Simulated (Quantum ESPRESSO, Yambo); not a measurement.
## A GW run on KBr (Fm-3m) in Yambo, with inputs changed

Aim: change inputs of a GW run on KBr (Fm-3m) and see what moves.

Program: Yambo 5.3.0. Level of theory: PBE and many-body steps on it, plane waves. Results are calculated unless marked as measured.

This is a report of a sequence of runs, with most program output left out.

**1. Starting point**

Symmetry: Fm-3m, No. 225, cubic system. Conventional cell: a = 6.600 Å, b = 6.600 Å, c = 6.600 Å, α = 90.00°, β = 90.00°, γ = 90.00°. K has 6 Br at 3.30 Å nearest. Nearest to Br lie 6 K at 3.30 Å. Farther neighbours and most contacts between anions are not listed.

Structure file:

```xyz
2
Lattice="0.0000 3.3000 3.3000 3.3000 0.0000 3.3000 3.3000 3.3000 0.0000" Properties=species:S:1:pos:R:3 pbc="T T T"
K     0.0000    0.0000    0.0000
Br    3.3000    3.3000    3.3000
```

The cell and positions come from the Crystallography Open Database and are kept as given unless a step says otherwise.

**2. Base**

This step: Yambo 5.3.0; G0W0 on PBE, plane waves, norm-conserving pseudopotentials.

G0W0 replaces the xc potential by the self-energy, built once from these orbitals. Only a window of levels is corrected, while the sums run over the empty bands that the input names.

Contents of gw2.in:

```
HF_and_locXC
gw0
dyson
ppa
em1d
rim_cut
RandQpts= 1000000
RandGvec= 1 RL
EXXRLvcs= 76 Ry
VXCRLvcs= 304 Ry
Chimod= "HARTREE"
% BndsRnXp
 1 | 201 |
%
NGsBlkXp= 15.5 Ry
% LongDrXp
 1 | 1 | 1 |
%
% GbndRnge
 1 | 201 |
%
DysSolver= "n"
ExtendOut
PPAPntXp= 27.21138 eV
% QPkrange
 1 | 1 | 12 | 15 |
%
```

Run with:

```console
$ OMP_NUM_THREADS=1 mpirun -n 4 yambo -F gw2.in -J gw2 -C gw2 > gw2.log
```

Elapsed: 6.3 min, on 4 MPI ranks of Arm Neoverse V1, shared host; peak memory 2.1 GiB; 25 min of CPU time.

Numbers from this step:

```yaml
g0w0_gap_on_the_points_computed: 7.728 eV
starting_gap_on_the_mesh: 4.436 eV
k_of_the_valence_top: 0, 0, 0
k_of_the_conduction_bottom: 0, 0, 0
least_direct_g0w0_gap_on_the_computed_points: 7.728 eV
z_at_the_valence_top: 0.8279
z_at_the_conduction_bottom: 0.8736
```

The gap on the mesh goes from 4.44 eV to 7.73 eV, a correction of +3.29 eV.

**3. Damping of G**

gw6.in, as its differences from gw2.in of step 2:

```diff
@@ -27 +27,2 @@
 %
+GDamping= 0.5 eV
```

Run with:

```console
$ OMP_NUM_THREADS=1 mpirun -n 4 yambo -F gw6.in -J gw6,gw2_W -C gw6 > gw6.log
```

Elapsed: 2.2 min, on 4 MPI ranks; peak memory 2 GiB; 8.8 min of CPU time.

This step gave:

```yaml
g0w0_gap_on_the_points_computed: 7.730 eV
starting_gap_on_the_mesh: 4.436 eV
k_of_the_valence_top: 0, 0, 0
k_of_the_conduction_bottom: 0, 0, 0
least_direct_g0w0_gap_on_the_computed_points: 7.730 eV
z_at_the_valence_top: 0.8281
z_at_the_conduction_bottom: 0.8737
```

Against G0W0 in Yambo (4×4×4 mesh, 201 bands, screening to 210.9 eV, Godby-Needs plasmon pole), the gap moves by +0.002 eV.

**4. No random integration**

Contents of gw7.in:

```
HF_and_locXC
gw0
dyson
ppa
em1d
rim_cut
RandQpts= 0
RandGvec= 1 RL
EXXRLvcs= 76 Ry
VXCRLvcs= 304 Ry
Chimod= "HARTREE"
% BndsRnXp
 1 | 201 |
%
NGsBlkXp= 15.5 Ry
% LongDrXp
 1 | 1 | 1 |
%
% GbndRnge
 1 | 201 |
%
DysSolver= "n"
ExtendOut
PPAPntXp= 27.21138 eV
% QPkrange
 1 | 1 | 12 | 15 |
%
```

Run with:

```console
$ OMP_NUM_THREADS=1 mpirun -n 4 yambo -F gw7.in -J gw7,gw2_W -C gw7 > gw7.log
```

Run time: 2.2 min. Hardware: 4 MPI ranks; peak memory 2 GiB.

This step gave:

```
G0W0 gap on the points computed              : 7.629 eV
starting gap on the mesh                     : 4.436 eV
k of the valence top                         : 0, 0, 0
k of the conduction bottom                   : 0, 0, 0
least direct G0W0 gap on the computed points : 7.629 eV
Z at the valence top                         : 0.8311
Z at the conduction bottom                   : 0.8769
```

**5. One G vector of screening**

Contents of gw8.in:

```
HF_and_locXC
gw0
dyson
ppa
em1d
rim_cut
RandQpts= 1000000
RandGvec= 1 RL
EXXRLvcs= 76 Ry
VXCRLvcs= 304 Ry
Chimod= "HARTREE"
% BndsRnXp
 1 | 201 |
%
NGsBlkXp= 1 RL
% LongDrXp
 1 | 1 | 1 |
%
% GbndRnge
 1 | 201 |
%
DysSolver= "n"
ExtendOut
PPAPntXp= 27.21138 eV
% QPkrange
 1 | 1 | 12 | 15 |
%
```

Run with:

```console
$ OMP_NUM_THREADS=1 mpirun -n 4 yambo -F gw8.in -J gw8 -C gw8 > gw8.log
```

Elapsed: 1.9 min, on 4 MPI ranks; peak memory 2.1 GiB; 7.7 min of CPU time.

The run ended normally, though the input holds a fault or crude settings.

The fault put into this input: one G vector of screening. It printed a gap of 8.61 eV, an artefact of the input.

**6. Side by side**

Times are wall times on 4 MPI ranks of Arm Neoverse V1, shared host, good to a factor of about two.

```csv
run,mesh,bands,screening cutoff (eV),DFT gap (eV),gap on the mesh (eV),direct (eV),time
base,4×4×4,201,210.9,4.436,7.728,7.728,6.3 min
damping of G,4×4×4,201,210.9,4.436,7.730,7.730,2.2 min
no random integration,4×4×4,201,210.9,4.436,7.629,7.629,2.2 min
```

**7. Summary of results**

| Quantity | Value |
| --- | --- |
| base | 7.728 eV |
| damping of G | 7.730 eV |
| no random integration | 7.629 eV |
| known limits | not at the basis limit; no spin-orbit coupling |

In words: Damping of G: +0.002 eV against base (keys changed: GDamping). No random integration: −0.099 eV against base (keys changed: RandQpts). Bands and cutoff are finite, so the gap is not at the basis limit. The miss can reach some tenths of an eV and take either sign; the mesh is an error of its own. In the G0W0 runs levels were corrected at 1 k point alone, so a gap called «on the mesh» is the least over those, and an edge elsewhere would be missed. The many-body steps are scalar-relativistic: spin-orbit coupling is not in them.

[Paths, hosts, dates, memory and timing lines, banners, echoed tables and standing remarks are left out of the program output.]

[Logs are printed without paths, hosts, clocks, repeated set-up lines and the standing remarks that a program may print on its own settings, such as how far it seeks lower states.]

[Runs of the session that timed out or met a known fault of the program may be left out.]

[Hosts, paths, dates, database ids (printed as entryN), source tags and the programs' standing remarks are cut or masked in the printed files.]

[This study's Quantum ESPRESSO runs used version 7.5.]
